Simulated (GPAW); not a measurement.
## Optical response of CsSnBr3

Wanted: where CsSnBr3 starts to absorb, how strongly, and its refractive index.

Calculated with GPAW 26.7.0; DFT, PBE, plane-wave PAW (GPAW data sets), scalar-relativistic, RPA, optical limit.

**1. The structure**

The structure is cubic, space group Pm-3m (No. 221). Conventional cell: a = 5.839 Å, b = 5.839 Å, c = 5.839 Å, α = 90.00°, β = 90.00°, γ = 90.00°. Nearest to Cs lie 12 Br at 4.13 Å. Sn has 6 Br at 2.92 Å nearest. Nearest to Br lie 2 Sn at 2.92 Å and 4 Cs at 4.13 Å. Farther neighbours and most contacts between anions are not listed.

As a file:

```cif
data_structure
_symmetry_space_group_name_H-M 'P 1'
_symmetry_Int_Tables_number 1
_cell_length_a 5.8390
_cell_length_b 5.8390
_cell_length_c 5.8390
_cell_angle_alpha 90.000
_cell_angle_beta 90.000
_cell_angle_gamma 90.000
_cell_volume 199.07
loop_
_atom_site_label
_atom_site_type_symbol
_atom_site_fract_x
_atom_site_fract_y
_atom_site_fract_z
_atom_site_occupancy
Cs1 Cs 0.00000 0.00000 0.00000 1
Sn2 Sn 0.50000 0.50000 0.50000 1
Br3 Br 0.00000 0.50000 0.50000 1
Br4 Br 0.50000 0.50000 0.00000 1
Br5 Br 0.50000 0.00000 0.50000 1
```

**2. Bands for the response**

The response needs many more empty bands than the density does.

This step: DFT, PBE, plane-wave PAW (GPAW data sets), scalar-relativistic, bands at fixed density (GPAW 26.7.0).

Contents of nscf.py:

```python
from ase.dft.bandgap import bandgap
from gpaw import GPAW, FermiDirac

calc = GPAW('gs.gpw').fixed_density(kpts={'size': (6, 6, 6), 'gamma': True}, nbands=52, convergence={'bands': 46},
                                    occupations=FermiDirac(0.001), txt='nscf.txt')
print('gap (eV)', bandgap(calc, output=None)[0])
print('direct gap (eV)', bandgap(calc, direct=True, output=None)[0])
calc.write('full.gpw', mode='all')
```

Started as:

```console
$ OMP_NUM_THREADS=1 python nscf.py
```

Numbers of over 12 decimals in the logs are rounded to 6 here.

Output:

```text
Diagonalizing LCAO Hamiltonian
Converting LCAO to pw mode
convergence criteria:
- Maximum integral of absolute [eigenst]ate change: 4e-08 eV^2 / valence electron
maximum number of iterations: 150

SCF iterations
|iter     |      energy | eigst |  dens |
|iter:   1||             | +2.97 |       |
|iter:   2||             | +1.71 |       |
|iter:   3||             | +0.89 |       |
|iter:   4||             | -0.16 |       |
|iter:   5||             | -0.96 |       |
|iter:   6||             | -1.76 |       |
|iter:   7||             | -2.39 |       |
|iter:   8||             | -3.14 |       |
|iter:   9||             | -3.78 |       |
|iter:  10||             | -4.40 |       |
|iter:  11||             | -4.87 |       |
|iter:  12||             | -5.32 |       |
|iter:  13||             | -5.71 |       |
|iter:  14||             | -6.18 |       |
|iter:  15||             | -6.57 |       |
|iter:  16||             | -7.00 |       |
|iter:  17||             | -7.45c|       |
SCF steps: 17
  __  _  _
 | _ |_)|_||  |
 |__||  | ||/\| - 26.7.0

Versions:
  Python: 3.12.14
  ASE:    3.29.0
  Numpy:  2.5.5
  Scipy:  1.18.1
  Libxc:  7.0.0

Input parameters:
  mode=PW(ecut=400.0),
  convergence={'bands': 46},
  gpts=array([27, 27, 27]),
  kpts=MonkhorstPack(size=(6, 6, 6), gamma=True),
  maxiter=150,
  nbands=52,
  occupations=Occupations(name='fermi-dirac', width=0.001, fixmagmom=False),
  parallel={},
  xc=XC(name='PBE')

--- standard output ---
gap (eV) 0.484754
direct gap (eV) 0.484754
```

The job ended after 76 s (1 thread of Arm Neoverse V2, shared host; peak memory 0.26 GiB).

Read-outs, printed or worked out from the files:

- gap on the k-mesh: 0.4848 eV
- direct gap on the mesh: 0.4848 eV

**3. Dielectric function, RPA**

Local fields let the induced charge screen the field inside the cell, which as a rule lowers ε, most along directions where the density is uneven.

This step: DFT, PBE, plane-wave PAW (GPAW data sets), scalar-relativistic, RPA, optical limit (GPAW 26.7.0).

Contents of df.py:

```python
from gpaw.response.df import DielectricFunction

df = DielectricFunction('full.gpw', frequencies={'type': 'nonlinear', 'domega0': 0.03, 'omega2': 8},
                        ecut=50,
                        eta=0.1,
                        nbands=46,
                        txt='df.txt')
for direction in ['x']:
    df.get_dielectric_function(xc='RPA', direction=direction, filename=f'df_{direction}.csv')
```

Started as:

```console
$ OMP_NUM_THREADS=1 python df.py
```

Output:

```text
Using integrator: PointIntegrator
NonLinearFrequencyDescriptor(from 0.000 to 34.796 eV, 415 points)
Nonperiodic BCs:  [False False False]
Using integrator: PointIntegrator
NonLinearFrequencyDescriptor(from 0.000 to 34.796 eV, 415 points)
Nonperiodic BCs:  [False False False]

Calculating chi0 body with:
    Ground state adapter containing:
    Number of spins: 1
    Number of kpoints: 216
    Number of irreducible kpoints: 20
    Number of completely occupied states: 22
    Number of partially occupied states: 22

    Linear response parametrization:
    q_c: [0.0, 0.0, 0.0]
    Number of frequency points: 415
    Planewave cutoff: 50.0
    Number of bands: 46
    Number of planewaves: 171
    Broadening (eta): 0.1

Integrating chi0 body.

Symmetries of q_c:
    Direct symmetries (Uq -> q): 48
    Indirect symmetries (TUq -> q): 0
In total 48 allowed symmetries.

20 groups of equivalent kpoints. 90.740741% reduction.

Integral kind: spectral function

Calculating chi0 optical extensions with:
    Ground state adapter containing:
    Number of spins: 1
    Number of kpoints: 216
    Number of irreducible kpoints: 20
    Number of completely occupied states: 22
    Number of partially occupied states: 22

    Linear response parametrization:
    Number of frequency points: 415
    Planewave cutoff: 50.0
    Number of bands: 46
    Number of planewaves: 171
    Broadening (eta): 0.1
Integrating chi0 head and wings.

Symmetries of q_c:
    Direct symmetries (Uq -> q): 48
    Indirect symmetries (TUq -> q): 0
In total 48 allowed symmetries.

20 groups of equivalent kpoints. 90.740741% reduction.

Integral kind: spectral function wings
```

Wall time 15 s (1 thread); peak memory 0.85 GiB.

This step gave:

| Item | Value |
| --- | --- |
| electronic dielectric constant ε∞, mean over x, y and z (by symmetry where fewer were run) | 11.86 |

The Im ε, E ∥ x has structure finer than the step of the table below, so its rows give means over 0.25 eV, whole bins alone (the curve runs from 0 to 8.52 eV). Peaks (eV: height): 0.492: 11.7, 1.245: 8.58, 1.840: 9.48, 2.432: 8.57, 3.261: 5.14, 4.700: 3.41.

Sum at mesh points, not converged in k; values under the direct gap are tails of Lorentzian lines. Table of Im ε, E ∥ x by photon energy; means over each step:

```
photon energy (eV)  Im ε, E ∥ x
              0.25         2.14
              0.50         8.53
              0.75         2.25
              1.00         2.28
              1.25         6.50
              1.50         2.56
              1.75         6.57
              2.00         6.05
              2.25         3.93
              2.50         7.23
              2.75         3.29
              3.00         3.79
              3.25         4.58
              3.50         2.65
              3.75         2.44
              4.00         2.85
              4.25         3.18
              4.50         3.27
              4.75         3.15
              5.00         2.13
              5.25         1.60
              5.50         1.65
              5.75         1.82
              6.00         1.88
              6.25         2.21
              6.50         1.78
              6.75         1.52
              7.00         1.93
              7.25         2.63
              7.50         2.35
              7.75         2.03
              8.00         1.94
              8.25         1.94
```

Sum at mesh points, not converged in k. The reflectivity at normal incidence, E ∥ x by photon energy; read off at these points:

photon energy (eV), reflectivity at normal incidence, E ∥ x (%) and a bar from the least value:
```
     0.00       30.2 ######################
     0.20       31.6 #######################
     0.40       37.2 ############################
     0.46       39.1 ##############################
     0.60       25.9 #################
     0.80       18.5 ###########
     1.00       24.8 ################
     1.20       33.2 ########################
     1.40       17.6 ##########
     1.60       23.3 ###############
     1.80       34.0 #########################
     1.88       35.3 ##########################
     2.00       29.5 #####################
     2.20       17.3 #########
     2.40       31.9 #######################
     2.47       34.2 #########################
     2.60       32.6 ########################
     2.80       13.5 ######
     3.00       20.6 #############
     3.20       23.8 ################
     3.30       27.4 ###################
     3.40       22.3 ##############
     3.60       10.8 ###
     3.80       14.5 #######
     4.00       15.2 #######
     4.20       16.9 #########
     4.40       16.7 #########
     4.60       18.7 ###########
     4.80       20.5 ############
     5.00       16.0 ########
     5.20        9.3 ##
     5.40        8.4 #
     5.60        8.8 #
     5.80        9.6 ##
     6.00        9.3 ##
     6.20       12.7 #####
     6.40       10.8 ###
     6.60        8.4 #
     6.80        7.4 
     7.00        9.9 ##
     7.20       14.7 #######
     7.40       14.8 #######
     7.60       13.0 #####
     7.80       12.4 #####
     8.00       10.9 ###
     8.20       12.9 #####
     8.40       11.8 ####
```

The Im ε, E ∥ x has structure finer than the step of the table below, so its rows give means over 0.25 eV, whole bins alone (the curve runs from 0 to 8.52 eV). Peaks (eV: height): without local fields 0.492: 12.2, 1.245: 9.23, 1.840: 10.4, 2.432: 9.29, 3.220: 5.43, 4.245: 3.87, 7.153: 4.24; with local fields 0.492: 11.7, 1.245: 8.58, 1.840: 9.48, 2.432: 8.57, 3.261: 5.14, 4.700: 3.41.

Sum at mesh points, not converged in k; values under the direct gap are tails of Lorentzian lines. Im ε, E ∥ x against photon energy; means over each step:

```
photon energy (eV)  without local fields  with local fields
              0.25                  2.28               2.14
              0.50                  8.91               8.53
              0.75                  2.35               2.25
              1.00                  2.55               2.28
              1.25                  7.05               6.50
              1.50                  2.81               2.56
              1.75                  7.53               6.57
              2.00                  6.20               6.05
              2.25                  4.42               3.93
              2.50                  7.60               7.23
              2.75                  3.27               3.29
              3.00                  4.16               3.79
              3.25                  4.74               4.58
              3.50                  2.57               2.65
              3.75                  2.61               2.44
              4.00                  3.09               2.85
              4.25                  3.63               3.18
              4.50                  3.61               3.27
              4.75                  3.37               3.15
              5.00                  2.33               2.13
              5.25                  1.87               1.60
              5.50                  1.96               1.65
              5.75                  2.17               1.82
              6.00                  2.22               1.88
              6.25                  2.70               2.21
              6.50                  2.39               1.78
              6.75                  2.25               1.52
              7.00                  3.36               1.93
              7.25                  3.87               2.63
              7.50                  3.26               2.35
              7.75                  2.90               2.03
              8.00                  2.68               1.94
              8.25                  2.49               1.94
```

The loss function −Im 1/ε at q → 0, E ∥ x has structure finer than the step of the table below, so its rows give means over 0.2 eV, whole bins alone (the curve runs from 0 to 8.52 eV). Peaks (eV: height): 0.62: 0.148, 1.35: 0.148, 2.10: 0.208, 2.78: 0.342, 3.55: 0.387, 5.08: 0.499, 6.49: 0.380.

Sum at mesh points, not converged in k; values under the direct gap are tails of Lorentzian lines. Loss function −Im 1/ε at q → 0, E ∥ x against energy loss; means over each step:

```
energy loss (eV)  loss function −Im 1/ε at q → 0, E ∥ x
             0.2                                0.00743
             0.4                                 0.0306
             0.6                                  0.114
             0.8                                 0.0494
             1.0                                 0.0266
             1.2                                 0.0639
             1.4                                  0.111
             1.6                                 0.0446
             1.8                                 0.0667
             2.0                                  0.159
             2.2                                  0.121
             2.4                                 0.0923
             2.6                                  0.174
             2.8                                  0.275
             3.0                                  0.151
             3.2                                  0.179
             3.4                                  0.288
             3.6                                  0.326
             3.8                                  0.214
             4.0                                  0.239
             4.2                                  0.218
             4.4                                  0.243
             4.6                                  0.257
             4.8                                  0.325
             5.0                                  0.451
             5.2                                  0.453
             5.4                                  0.363
             5.6                                  0.313
             5.8                                  0.317
             6.0                                  0.273
             6.2                                  0.306
             6.4                                  0.368
             6.6                                  0.365
             6.8                                  0.295
             7.0                                  0.226
             7.2                                  0.263
             7.4                                  0.326
             7.6                                  0.394
             7.8                                  0.396
             8.0                                  0.404
             8.2                                  0.421
             8.4                                  0.481
```

At chosen wavelengths:

```
wavelength (nm)     n      k  R (%)     1/α
           1550  2.46  0.327   18.5  377 nm
           1064  3.30  0.957   32.0   88 nm
            633  2.15  1.669   32.3   30 nm
            532  2.73  0.964   26.4   44 nm
            450  1.32  1.050   18.7   34 nm
            405  2.00  1.158   22.7   28 nm
            193  1.32  0.722   10.6   21 nm
```

Below the direct gap, k and the depth come from the tails of the Lorentzian lines, not from transitions.

Rows near the edge hang on the gap, which this functional as a rule makes too small, and phonon-assisted absorption is left out.

**4. Results**

```json
{
  "electronic dielectric constant ε∞, mean over x, y and z (by symmetry where fewer were run) (RPA)": "11.9"
}
```

**Reading.** At this level (PBE, RPA) CsSnBr3 has ε∞ = 11.9 and n = 2.46 at 1550 nm. On the mesh the gap is 0.48 eV and the least direct gap 0.48 eV. Local fields change the static value along x from 12.81 to 11.86 (-7 %). Excitons and phonon-assisted transitions are missing; PBE gaps are as a rule too small, which pulls the onset down and ε∞ up. Spin-orbit coupling is left out although heavy atoms are present. The curves end at 9 eV, about where the summed bands run out. The sum runs over mesh points 0.18 Å⁻¹ apart with no interpolation, so peaks are partly noise of the mesh; over so small a direct gap single mesh points weigh heavily, so ε∞, n and their changes from run to run can be far off.

[Machine, clock and banner lines and Python warnings are left out of the logs.]

[Logs are printed without paths, hosts, clocks, repeated set-up lines and the standing remarks that a program may print on its own settings, such as how far it seeks lower states.]

[Hosts, paths, dates, database ids (printed as entryN), source tags and the programs' standing remarks are cut or masked in the printed files.]
